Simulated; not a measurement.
**The vacancy V_C in SiC (F-43m) at charge +1**

One charge state (+1) of a vacancy in SiC (F-43m), run in a cell of 64 host atoms with 1 C taken out.

Program: an electronic-structure code. Level of theory: plane-wave PAW DFT, r2SCAN; relaxation and single points of a defect supercell at fixed charge in a uniform background. Results are calculated unless marked as measured.

## Step 1: The starting structure

The cell holds 63 atoms: 32 Si and 31 C. Cell: a = 8.713 Å, b = 8.713 Å, c = 8.713 Å, α = 90.0°, β = 90.0°, γ = 90.0°. It derives from SiC (space group F-43m). Nearest the centre at fractional (0.375, 0.375, 0.375): Si11 at 1.89 Å, Si18 at 1.89 Å, Si56 at 1.89 Å, Si33 at 1.89 Å, C30 at 3.08 Å, C22 at 3.08 Å, C14 at 3.08 Å, C13 at 3.08 Å. The cell carries charge +1.

Screening for the image-charge correction: ε∞ = 7.06, ε0 = 10.43, computed on the host (DFPT, PBEsol, on the r2SCAN cell), and a cell off the functional's own equilibrium shifts the ionic part.

The cell's shortest repeat is 8.7 Å.

The total moment is held at 3 μB.

## Step 2: Relaxation, r2SCAN

Random displacements of about 0.05 Å break the site symmetry at the start, so that the relaxation can reach a distorted minimum if there is one. Forces are taken at one point at (¼, ¼, ¼). The cell holds 1 electron fewer than the neutral one, with a uniform background that keeps it neutral on the whole. The moment is locked at 3 μB to get this spin state; other moments, where tried, are runs of their own.

Contents of qp1_M3.relax/input.yaml:

```yaml
crystal:
  lattice:
    - [8.71318497, 0.0, 0.0]
    - [0.0, 0.0, -8.71318497]
    - [0.0, 8.71318497, 0.0]
  atoms:
    - { symbol: Si, position: [0.0, 0.0, 0.0] }
    - { symbol: Si, position: [0.0, 0.25, 0.25] }
    - { symbol: Si, position: [0.25, 0.0, 0.25] }
    - { symbol: Si, position: [0.25, 0.25, 0.0] }
    - { symbol: C, position: [0.125, 0.125, 0.375] }
    - { symbol: C, position: [0.125, 0.375, 0.125] }
    - { symbol: C, position: [0.375, 0.125, 0.125] }
    - { symbol: Si, position: [0.0, 0.0, 0.5] }
    - { symbol: Si, position: [0.0, 0.25, 0.75] }
    - { symbol: Si, position: [0.25, 0.0, 0.75] }
    - { symbol: Si, position: [0.25, 0.25, 0.5] }
    - { symbol: C, position: [0.125, 0.125, 0.875] }
    - { symbol: C, position: [0.125, 0.375, 0.625] }
    - { symbol: C, position: [0.375, 0.125, 0.625] }
    - { symbol: C, position: [0.375, 0.375, 0.875] }
    - { symbol: Si, position: [0.0, 0.5, 0.0] }
    - { symbol: Si, position: [0.0, 0.75, 0.25] }
    - { symbol: Si, position: [0.25, 0.5, 0.25] }
    - { symbol: Si, position: [0.25, 0.75, 0.0] }
    - { symbol: C, position: [0.125, 0.625, 0.375] }
    - { symbol: C, position: [0.125, 0.875, 0.125] }
    - { symbol: C, position: [0.375, 0.625, 0.125] }
    - { symbol: C, position: [0.375, 0.875, 0.375] }
    - { symbol: Si, position: [0.0, 0.5, 0.5] }
    - { symbol: Si, position: [0.0, 0.75, 0.75] }
    - { symbol: Si, position: [0.25, 0.5, 0.75] }
    - { symbol: Si, position: [0.25, 0.75, 0.5] }
    - { symbol: C, position: [0.125, 0.625, 0.875] }
    - { symbol: C, position: [0.125, 0.875, 0.625] }
    - { symbol: C, position: [0.375, 0.625, 0.625] }
    - { symbol: C, position: [0.375, 0.875, 0.875] }
    - { symbol: Si, position: [0.5, 0.0, 0.0] }
    - { symbol: Si, position: [0.5, 0.25, 0.25] }
    - { symbol: Si, position: [0.75, 0.0, 0.25] }
    - { symbol: Si, position: [0.75, 0.25, 0.0] }
    - { symbol: C, position: [0.625, 0.125, 0.375] }
    - { symbol: C, position: [0.625, 0.375, 0.125] }
    - { symbol: C, position: [0.875, 0.125, 0.125] }
    - { symbol: C, position: [0.875, 0.375, 0.375] }
    - { symbol: Si, position: [0.5, 0.0, 0.5] }
    - { symbol: Si, position: [0.5, 0.25, 0.75] }
    - { symbol: Si, position: [0.75, 0.0, 0.75] }
    - { symbol: Si, position: [0.75, 0.25, 0.5] }
    - { symbol: C, position: [0.625, 0.125, 0.875] }
    - { symbol: C, position: [0.625, 0.375, 0.625] }
    - { symbol: C, position: [0.875, 0.125, 0.625] }
    - { symbol: C, position: [0.875, 0.375, 0.875] }
    - { symbol: Si, position: [0.5, 0.5, 0.0] }
    - { symbol: Si, position: [0.5, 0.75, 0.25] }
    - { symbol: Si, position: [0.75, 0.5, 0.25] }
    - { symbol: Si, position: [0.75, 0.75, 0.0] }
    - { symbol: C, position: [0.625, 0.625, 0.375] }
    - { symbol: C, position: [0.625, 0.875, 0.125] }
    - { symbol: C, position: [0.875, 0.625, 0.125] }
    - { symbol: C, position: [0.875, 0.875, 0.375] }
    - { symbol: Si, position: [0.5, 0.5, 0.5] }
    - { symbol: Si, position: [0.5, 0.75, 0.75] }
    - { symbol: Si, position: [0.75, 0.5, 0.75] }
    - { symbol: Si, position: [0.75, 0.75, 0.5] }
    - { symbol: C, position: [0.625, 0.625, 0.875] }
    - { symbol: C, position: [0.625, 0.875, 0.625] }
    - { symbol: C, position: [0.875, 0.625, 0.625] }
    - { symbol: C, position: [0.875, 0.875, 0.875] }
  host:
    repeats: [2, 2, 2]
    atoms:
      - { symbol: Si, position: [0.0, 0.0, 0.0] }
      - { symbol: Si, position: [0.0, 0.5, 0.5] }
      # ... 6 more atoms of the perfect host
total_charge: 1
basis:
  ecutwfc: 500
  xc_grid: 2
hamiltonian:
  xc: r2scan
  pseudopotentials: { kind: paw, paw: { folder: soft_1 } }
kpoints:
  mp_grid: { grid: [1, 1, 1], shift: [0.25, 0.25, 0.25] }
magnetization:
  spin_polarized: true
  initial_magnetization: 3
  spin_locking: { lock_magnetization: hard }
scf:
  occupations: { method: fixed }
  max_iter: 80
output:
  forces: true
  charged_corrections:
    epsilon: 7.06
    static_epsilon: 10.43
    defect_position: [0.375, 0.375, 0.375]
relax:
  f_tol: 0.02
  max_steps: 80
  random_displacement: { amplitude: 0.05, seed: 3984 }
checkpoint:
  write: "../qp1_M3.relax.run"
  compress: false
  write_wavefunctions: true
  write_every: 100000
```

Launch:

```console
dft run input.yaml --threads 8 --pin off --max-ram 15073MiB --backend cpu --events-out ev --progress --plain --runs-dir out
```

Numbers of over 12 decimals in the logs are rounded to 6 here.

Log:

```text
[... repeated set-up lines and file paths are left out, and long positions are rounded to six places ...]
Warning: This run holds its total moment fixed (magnetization.spin_locking.lock_magnetization: hard) and mixes its density by anderson or broyden (scf.mixing.algorithm, typed or taken by auto). [...]
Engine: dft, aarch64-unknown-linux-gnu
Pseudopotentials: kind: paw
Pseudopotential: Si, paw, valence charge 4, recommended cutoff 500 eV (meta_gga), soft_1/Si.paw
Pseudopotential: C, paw, valence charge 4, recommended cutoff 500 eV (meta_gga), soft_1/C.paw
Functional definition: r2SCAN
  parameter k0 = 0.174
  parameter k1 = 0.065
  parameter a1 = 4.9479
  exchange = r2scan_x(k0 = k0, k1 = k1, a1 = a1)
  correlation = r2scan_c
Crystal: 63 atoms, lattice volume = 661.501 Å³
Basis set: ecut = 500 eV, 16831 PW (Γ), exchange–correlation on 128×128×128 points (8 copies of the dense FFT grid, shifted against one another)
Bands: 190, of which v1, the nominal top of the filled ones, is band 126 counted from 1 (125 counted from 0)
Symmetry: 1 space group operations
k-points: 1
Non-local potential: Si, projectors of the file, l = 0: 2, l = 1: 2, l = 2: 1
Non-local potential: C, projectors of the file, l = 0: 2, l = 1: 2, l = 2: 1
PAW form: soft (Blöchl's): semilocal exchange-correlation on the pseudo side does not see the compensation charge
PAW frozen core: Si, regenerated for the run's functional (the file was generated under x = pbe(κ = 0.804, μ = 0.219515), c = pbe(β = 0.066725))
PAW frozen core: C, regenerated for the run's functional (the file was generated under x = pbe(κ = 0.804, μ = 0.219515), c = pbe(β = 0.066725))
PAW one-centre angular grid: Si, 302 points (default); XC on 160 Gauss nodes
PAW one-centre angular grid: C, 302 points (default); XC on 219 of its mesh's 2255 points in the sphere
Initial density: superposition of atomic densities (chi_scale 0.1, normalization cell)
Starting moments: Σ|m| = 3 μB on 63 of 63 sites
Initial wavefunctions: pseudopotential atomic-orbital guess
Functional: x = r2scan, c = r2scan; τ floored in thin density (d = 2e-4 eV/Å³)
SCF iter   1: F=—  HF=-28317.549232 eV  |F-HF|=—  |Δ(HF+E_count)|=         —  Δρ=7.40e-2 (↑7.13e-2 ↓7.40e-2)  dr2=1.85e2  dr2_τ=4.42e0  dr2_m=1.10e-1  M=3.000 μB ∫|m|=3.000 μB  β_m=1.20  ethr=3.10e-3  ⟨swp⟩=5.0  Hψ=1320  notcnv=0  defer=118
preconditioner: auto → Resta (q_TF=auto, 2.321 Å⁻¹)  ε∞=3.8  [insulator: Δε(μ)=0.053 eV  Ē_g=13.583 eV  n_scr=146 (ndim 8)  ℏωp=22.9 eV  f_vac=0.000  ε∞_Penn≈3.8]
spin=Collinear: Resta preconditioning applied to the charge; magnetization (m = ρ↑ − ρ↓) channel mixes plain (no charge-response kernel on spin).
SCF iter   2: F=—  HF=-28282.253071 eV  |F-HF|=—  |Δ(HF+E_count)|=    3.53e1  Δρ=4.21e-2 (↑4.21e-2 ↓4.15e-2)  dr2=5.67e1  dr2_τ=2.38e-1  dr2_m=3.11e-2  M=3.000 μB ∫|m|=3.094 μB  β_m=1.20  ethr=3.10e-3  ⟨swp⟩=3.0  Hψ=667  notcnv=0  defer=121  κ⁻¹=1.0e0(r=1)
SCF iter   3: F=—  HF=-28271.561585 eV  |F-HF|=—  |Δ(HF+E_count)|=    1.07e1  Δρ=1.69e-2 (↑1.63e-2 ↓1.69e-2)  dr2=6.00e0  dr2_τ=2.19e-2  dr2_m=6.30e-2  M=3.000 μB ∫|m|=3.231 μB  β_m=1.20  ethr=3.10e-3  ⟨swp⟩=3.0  Hψ=600  notcnv=0  defer=121  κ⁻¹=5.7e-2(r=2)
SCF iter   4: F=—  HF=-28272.303445 eV  |F-HF|=—  |Δ(HF+E_count)|=   7.42e-1  Δρ=1.07e-2 (↑1.06e-2 ↓1.07e-2)  dr2=2.13e0  dr2_τ=8.81e-3  dr2_m=3.86e-3  M=3.000 μB ∫|m|=3.238 μB  β_m=1.20  ethr=2.39e-3  ⟨swp⟩=2.5  Hψ=509  notcnv=0  defer=121  κ⁻¹=1.0e-2(r=3)
SCF iter   5: F=—  HF=-28272.563927 eV  |F-HF|=—  |Δ(HF+E_count)|=   2.60e-1  Δρ=4.21e-3 (↑4.21e-3 ↓3.96e-3)  dr2=3.04e-1  dr2_τ=1.69e-3  dr2_m=2.68e-3  M=3.000 μB ∫|m|=3.248 μB  β_m=1.20  ethr=8.48e-4  ⟨swp⟩=3.5  Hψ=436  notcnv=0  defer=124  κ⁻¹=1.5e-3(r=4)
SCF iter   6: F=—  HF=-28272.620165 eV  |F-HF|=—  |Δ(HF+E_count)|=   5.62e-2  Δρ=1.78e-3 (↑1.72e-3 ↓1.78e-3)  dr2=6.35e-2  dr2_τ=3.50e-4  dr2_m=5.84e-4  M=3.000 μB ∫|m|=3.198 μB  β_m=1.20  ethr=1.21e-4  ⟨swp⟩=2.5  Hψ=523  notcnv=0  defer=125  κ⁻¹=6.4e-4(r=5)
SCF iter   7: F=—  HF=-28272.631282 eV  |F-HF|=—  |Δ(HF+E_count)|=   1.11e-2  Δρ=5.48e-4 (↑5.00e-4 ↓5.48e-4)  dr2=5.40e-3  dr2_τ=3.71e-5  dr2_m=1.33e-4  M=3.000 μB ∫|m|=3.186 μB  β_m=1.20  ethr=2.53e-5  ⟨swp⟩=3.0  Hψ=455  notcnv=0  defer=125  κ⁻¹=5.4e-5(r=6)
SCF iter   8: F=—  HF=-28272.633397 eV  |F-HF|=—  |Δ(HF+E_count)|=   2.11e-3  Δρ=3.39e-4 (↑3.39e-4 ↓3.23e-4)  dr2=1.84e-3  dr2_τ=1.20e-5  dr2_m=1.12e-5  M=3.000 μB ∫|m|=3.194 μB  β_m=1.20  ethr=2.15e-6  ⟨swp⟩=2.0  Hψ=526  notcnv=0  defer=125  κ⁻¹=1.0e-5(r=7)
SCF iter   9: F=—  HF=-28272.633867 eV  |F-HF|=—  |Δ(HF+E_count)|=   4.70e-4  Δρ=1.64e-4 (↑1.56e-4 ↓1.64e-4)  dr2=4.16e-4  dr2_τ=2.42e-6  dr2_m=4.79e-6  M=3.000 μB ∫|m|=3.196 μB  β_m=1.20  ethr=7.32e-7  ⟨swp⟩=2.0  Hψ=455  notcnv=0  defer=125  κ⁻¹=1.9e-6(r=8)
SCF iter  10: F=—  HF=-28272.634053 eV  |F-HF|=—  |Δ(HF+E_count)|=   1.86e-4  Δρ=6.75e-5 (↑6.64e-5 ↓6.75e-5)  dr2=7.58e-5  dr2_τ=4.99e-7  dr2_m=2.31e-6  M=3.000 μB ∫|m|=3.193 μB  β_m=1.20  ethr=1.66e-7  ⟨swp⟩=2.0  Hψ=491  notcnv=0  defer=125  κ⁻¹=1.1e-6(r=8)
SCF iter  11: F=—  HF=-28272.634104 eV  |F-HF|=—  |Δ(HF+E_count)|=   5.13e-5  Δρ=3.55e-5 (↑3.55e-5 ↓2.62e-5)  dr2=2.67e-5  dr2_τ=7.12e-8  dr2_m=7.62e-7  M=3.000 μB ∫|m|=3.194 μB  β_m=1.20  ethr=3.02e-8  ⟨swp⟩=3.0  Hψ=512  notcnv=0  defer=125  κ⁻¹=3.2e-6(r=8)
SCF iter  12: F=—  HF=-28272.634109 eV  |F-HF|=—  |Δ(HF+E_count)|=   4.79e-6  Δρ=2.57e-5 (↑2.57e-5 ↓1.95e-5)  dr2=1.54e-5  dr2_τ=2.73e-8  dr2_m=1.69e-7  M=3.000 μB ∫|m|=3.194 μB  β_m=1.20  ethr=3.98e-9  ⟨swp⟩=5.0  Hψ=1081  notcnv=0  κ⁻¹=1.6e-6(r=8)
SCF iter  13: F=—  HF=-28272.634108 eV  |F-HF|=—  |Δ(HF+E_count)|=   4.19e-7  Δρ=1.34e-5 (↑1.17e-5 ↓1.34e-5)  dr2=4.46e-6  dr2_τ=9.25e-9  dr2_m=6.30e-8  M=3.000 μB ∫|m|=3.194 μB  β_m=1.20  ethr=3.98e-9  ⟨swp⟩=4.5  Hψ=1080  notcnv=0  κ⁻¹=5.6e-6(r=8)
SCF iter  14: F=-28272.634109 eV  HF=-28272.634109 eV  |F-HF|=1.93e-7  |Δ(HF+E_count)|=   6.92e-7  Δρ=5.57e-6 (↑4.12e-6 ↓5.57e-6)  dr2=5.43e-7  dr2_τ=2.97e-9  dr2_m=5.90e-8  M=3.000 μB ∫|m|=3.194 μB  ethr=1.78e-9  ⟨swp⟩=4.0  Hψ=855  notcnv=0
SCF 1 converged in 14 iterations: F = -28272.634109 eV  dr2 = 5.43e-7
  greatest PAW one-centre occupation: 0.670 electrons in one spin orbital (limit 2), on the C atom at site 54 (counted from 0), in its partial waves of l = 0
relax step   1: F+E_penalty+E_count = -28272.63410924 eV  Δ(F+E_penalty+E_count) = +0.000e0 eV  max|allowed force component| = 1.837e0 eV/Å  Δτ_max = 0.0000 Å  (14 SCF iters, dr2 threshold 1.00e-5 eV, accepted)
[... the SCF cycles and remarks between the steps are left out from here to the last step ...]
relax step   2: F+E_penalty+E_count = -28274.23532732 eV  Δ(F+E_penalty+E_count) = -1.601e0 eV  max|allowed force component| = 1.163e0 eV/Å  Δτ_max = 0.0841 Å  (8 SCF iters, dr2 threshold 1.00e-4 eV, accepted)
relax step   3: F+E_penalty+E_count = -28274.77152647 eV  Δ(F+E_penalty+E_count) = -5.362e-1 eV  max|allowed force component| = 2.788e-1 eV/Å  Δτ_max = 0.0677 Å  (7 SCF iters, dr2 threshold 8.45e-5 eV, accepted)
relax step   4: F+E_penalty+E_count = -28274.80334424 eV  Δ(F+E_penalty+E_count) = -3.182e-2 eV  max|allowed force component| = 9.177e-2 eV/Å  Δτ_max = 0.0157 Å  (7 SCF iters, dr2 threshold 4.86e-6 eV, accepted)
relax step   5: F+E_penalty+E_count = -28274.80617622 eV  Δ(F+E_penalty+E_count) = -2.832e-3 eV  max|allowed force component| = 5.500e-2 eV/Å  Δτ_max = 0.0104 Å  (7 SCF iters, dr2 threshold 5.26e-7 eV, accepted)
relax step   6: F+E_penalty+E_count = -28274.80643289 eV  Δ(F+E_penalty+E_count) = -2.567e-4 eV  max|allowed force component| = 4.922e-2 eV/Å  Δτ_max = 0.0280 Å  (10 SCF iters, accepted)
relax step   7: F+E_penalty+E_count = -28274.80736146 eV  Δ(F+E_penalty+E_count) = -9.286e-4 eV  max|allowed force component| = 1.070e-2 eV/Å  Δτ_max = 0.0107 Å  (7 SCF iters, dr2 threshold 8.70e-7 eV, accepted)
iter 1 solved again at ethr=8.31e-11 eV; its pass at ethr=3.10e-3 eV (dr2=2.09e-7 eV) is discarded
SCF iter   1: F=—  HF=-28274.807361 eV  |F-HF|=—  |Δ(HF+E_count)|=         —  Δρ=3.26e-6 (↑3.22e-6 ↓3.26e-6)  dr2=2.08e-7  dr2_τ=8.31e-10  dr2_m=1.91e-9  M=3.000 μB ∫|m|=3.238 μB  β_m=1.20  ethr=8.31e-11  ⟨swp⟩=1.0  Hψ=884  notcnv=0  defer=120
SCF iter   2: F=—  HF=-28274.807361 eV  |F-HF|=—  |Δ(HF+E_count)|=   3.63e-8  Δρ=2.38e-6 (↑2.36e-6 ↓2.38e-6)  dr2=1.08e-7  dr2_τ=4.31e-10  dr2_m=1.90e-10  M=3.000 μB ∫|m|=3.238 μB  β_m=1.20  ethr=8.30e-11  ⟨swp⟩=2.0  Hψ=265  notcnv=0  defer=120  κ⁻¹=1.0e0(r=1)
SCF iter   3: F=-28274.807362 eV  HF=-28274.807361 eV  |F-HF|=1.08e-8  |Δ(HF+E_count)|=   5.39e-8  Δρ=8.62e-7 (↑8.36e-7 ↓8.62e-7)  dr2=1.43e-8  dr2_τ=1.01e-10  dr2_m=3.00e-10  M=3.000 μB ∫|m|=3.238 μB  ethr=3.98e-11  ⟨swp⟩=4.0  Hψ=1030  notcnv=0
SCF 8 converged in 3 iterations: F = -28274.807362 eV  dr2 = 1.43e-8
relax step   8: F+E_penalty+E_count = -28274.80736151 eV  Δ(F+E_penalty+E_count) = -5.175e-8 eV  max|allowed force component| = 1.075e-2 eV/Å  Δτ_max = 0.0000 Å  (3 SCF iters, accepted)
NSCF: frozen V_eff on 1 k-points
the band table was solved once a step of the walk had ended and its energy, with any forces and stress, was formed, with the checks that follow a solve (2177 applications of the Hamiltonian). They found nothing against the state; [...]
iter 1 solved again at ethr=5.70e-12 eV; its pass at ethr=3.10e-3 eV (dr2=1.43e-8 eV) is discarded
SCF iter   1: F=—  HF=-28274.807361 eV  |F-HF|=—  |Δ(HF+E_count)|=         —  Δρ=8.62e-7 (↑8.36e-7 ↓8.62e-7)  dr2=1.43e-8  dr2_τ=1.01e-10  dr2_m=3.00e-10  M=3.000 μB ∫|m|=3.238 μB  β_m=1.20  ethr=5.70e-12  ⟨swp⟩=1.0  Hψ=1058  notcnv=0
SCF iter   2: F=-28274.807362 eV  HF=-28274.807362 eV  |F-HF|=6.52e-9  |Δ(HF+E_count)|=   5.87e-9  Δρ=6.49e-7 (↑6.31e-7 ↓6.49e-7)  dr2=8.64e-9  dr2_τ=3.25e-11  dr2_m=3.52e-11  M=3.000 μB ∫|m|=3.238 μB  ethr=5.69e-12  ⟨swp⟩=2.5  Hψ=640  notcnv=0
SCF 9 converged in 2 iterations: F = -28274.807362 eV  dr2 = 8.64e-9
NSCF: frozen V_eff on 1 k-points
the band table was solved once a step of the walk had ended and its energy, with any forces and stress, was formed, with the checks that follow a solve (1348 applications of the Hamiltonian). They found nothing against the state; [...]
SCF converged after 2 iterations
Stability not checked: this state was not tested for a lower state beside it, because the mixer in use, unlike msr1, does not test its closes by its own steps (another_mixer; see scf.mixing.algorithm and scf.lower_state_search)
Magnetization: 3.0000 μB (127.0000 up, 124.0000 down)
Absolute magnetization: 3.2458 μB (∫|ρ↑−ρ↓|, with the PAW one-centre terms)
Spin contamination: 0.0180 ħ² per cell (⟨S²⟩ above its minimum at these occupations)
Per-site moments (μB) at R_I (Å): [(0.0011135, 0.776532), (0.00244101, 0.773746), (0.00123868, 0.775512), [... 60 left out ...]
Free energy (F): -28274.807362 eV
Harris-Foulkes:  -28274.807362 eV  (|F-HF|=6.52e-9)
Internal energy: -28274.807362 eV  (E = F + TS)
E sigma→0 (E₀):  -28274.807362 eV
Fermi energy:    9.952717 (↑ 10.879336, ↓ 8.911773) eV
--- Per-component energies (eV) ---
  E_band       = 772.655653
  E_kinetic    = 4159.508005
  E_local      = -3075.835934  (includes V_loc(G=0)·N_el)
  E_nonlocal   = 1382.535828
  E_hartree    = 1053.759127
  E_xc         = -3182.071034
  E_vxc        = -3681.949761  (∫ρ·V_xc dr)
  E_paw        = -19733.920606  (= ΣΔE_a)
  E_vpaw       = -290.201265  (= ΣTr[D̂ρ^β])
  E_aug_tail   = 0.000467  (compensation charges beyond the density's cutoff)
  E_vtau       = 171.080047  (kinetic-family band-sum trace: ∫τ·v_τ [+ j·A + Jᵃ·Aᵃ] dr)
  E_ewald      = -8875.569365
  E_core_change = -3.213850  (= ΣΔE_core)
  E_smearing   = -0.000000  (= −TS)
  E_closure    = -0.000000  (closes the sum)
  E_deformation_potential = 17.893307  (in the stress; not in F)
  Σ components = -28274.807362   (vs F -28274.807362, Δ=0.00e0)
--- Forces (eV/Å), atoms counted from 1 ---
  atom   1  Si     0.00252755     0.00320676    -0.00055983
  atom   2  Si     0.00274743     0.00181546     0.00095545
  [... 2 atoms left out ...]
  atom   5  C      0.00247662     0.00025025    -0.00275835
  atom   6  C     -0.00412182     0.00133498    -0.00141490
  [... 4 atoms left out ...]
  atom  11  Si     0.00517372    -0.00143063    -0.00105579
  [... 1 atom left out ...]
  atom  13  C      0.00114287    -0.00028210    -0.00287439
  atom  14  C     -0.00041255     0.00216230    -0.00071565
  [... 3 atoms left out ...]
  atom  18  Si     0.01078326     0.00305890     0.00009387
  [... 3 atoms left out ...]
  atom  22  C     -0.00310920     0.00157935    -0.00317032
  [... 7 atoms left out ...]
  atom  30  C     -0.00540053     0.00061944     0.00056197
  [... 2 atoms left out ...]
  atom  33  Si     0.00017757     0.00505810    -0.00239837
  [... 22 atoms left out ...]
  atom  56  Si    -0.00211208    -0.00218320     0.00885599
  [... 7 atoms left out ...]
  max |Σ_I F_I| component: 2.88e-3 eV/Å
--- Charged-cell corrections in eV (Makov–Payne, q = +1.000 e, ε = 10.430) ---
  F (periodic)     = -28274.807362  (uncorrected; the corrections below are reported, never added to it)
  E_corr1          = +0.224784  (monopole, q²α_M/2εL)
  F Makov-Payne    = -28274.582577  (F + E_corr1; no measured alignment; for a localised charge, not one spread in a band: unchecked)
  no potential alignment in this run, which stands beside a crystal: run the host's input off dft write-host-input, and read the two finished runs by dft place-levels (neither reads a slab, a wire or a sheet, whose cell leaves a vacuum)
--- Band table (eV) ---
  k-point 0 ↑: bands = ["-6.6102", "-5.8299", "-5.8103", "-5.7227", [... 182 left out ...] "17.8329", "17.8679", "17.9468", "17.9638"]
  k-point 0 ↓: bands = ["-6.5564", "-5.7737", "-5.7646", "-5.6554", [... 182 left out ...] "17.9115", "17.9765", "17.9974", "18.0311"]
--- Relaxed structure (8 steps of the walk, 8 accepted, 0 SCFs on fresh bases) ---
  F+E_penalty+E_count = -28274.80736151 eV   max|allowed force component| = 1.075e-2 eV/Å
  atoms:
    - { symbol: Si, position: [-0.000889, -0.001671, 0.001051] }
    - { symbol: Si, position: [-0.000986, 0.247779, 0.250758] }
    [... 2 atoms left out ...]
    - { symbol: C, position: [0.122601, 0.122976, 0.375236] }
    - { symbol: C, position: [0.124417, 0.372336, 0.124321] }
    [... 4 atoms left out ...]
    - { symbol: Si, position: [0.243728, 0.251065, 0.502170] }
    [... 1 atom left out ...]
    - { symbol: C, position: [0.121451, 0.375036, 0.629068] }
    - { symbol: C, position: [0.373826, 0.125711, 0.625366] }
    [... 3 atoms left out ...]
    - { symbol: Si, position: [0.259337, 0.485540, 0.249535] }
    [... 3 atoms left out ...]
    - { symbol: C, position: [0.376718, 0.622891, 0.126309] }
    [... 7 atoms left out ...]
    - { symbol: C, position: [0.375333, 0.625203, 0.626060] }
    [... 2 atoms left out ...]
    - { symbol: Si, position: [0.492634, 0.261296, 0.244516] }
    [... 22 atoms left out ...]
    - { symbol: Si, position: [0.502954, 0.500402, 0.502571] }
    [... 7 atoms left out ...]
```

Run time: 2.6 min. Hardware: 8 threads of Arm Neoverse N1, shared host; peak memory 2.1 GiB; 20 min of CPU time.

The steps of the relaxation:

```csv
step,energy less that of the first step (eV),largest force component (eV/Å)
1,0.0000,1.8367
2,-1.6012,1.1626
3,-2.1374,0.2788
4,-2.1692,0.0918
5,-2.1721,0.0550
6,-2.1723,0.0492
7,-2.1733,0.0107
8,-2.1733,0.0108
```

The atoms that moved most (Å, from the sites as typed, ahead of the random displacement, the mean shift of all atoms taken out):

```csv
atom,dx,dy,dz,length
Si18,0.084,-0.008,0.122,0.148
Si33,-0.061,-0.051,-0.103,0.130
C36,-0.054,-0.005,-0.062,0.082
C20,0.058,0.002,0.057,0.082
Si11,-0.052,0.015,-0.014,0.056
C13,-0.028,0.032,-0.005,0.043
C37,0.020,-0.024,-0.022,0.038
Si17,0.023,0.001,0.028,0.036
```

The largest force component ends at 0.0108 eV/Å, within the tolerance of 0.02 eV/Å. The energy fell by 2.17 eV, counted from the randomly displaced start.

Neighbours of the ideal centre at the end:

```csv
atom,distance (Å)
Si18,1.772
Si33,1.823
Si56,1.916
Si11,1.924
C20,2.998
C36,3.000
C22,3.060
C14,3.078
C7,3.085
C30,3.088
C6,3.088
C52,3.099
C45,3.101
C37,3.107
C5,3.108
C13,3.128
```

[end of part 1 of 2]

[Logs are printed without paths, hosts, clocks, repeated set-up lines and the standing remarks that a program may print on its own settings, such as how far it seeks lower states.]

[Hosts, paths, dates, database ids (printed as entryN), source tags and the programs' standing remarks are cut or masked in the printed files.]

[A defect's name tells the site on which it was built; relaxed atoms can leave that site.]

[For some hosts the program warned that the k-mesh of the response run may be too coarse for force constants and the static dielectric constant; such warnings are not shown here.]
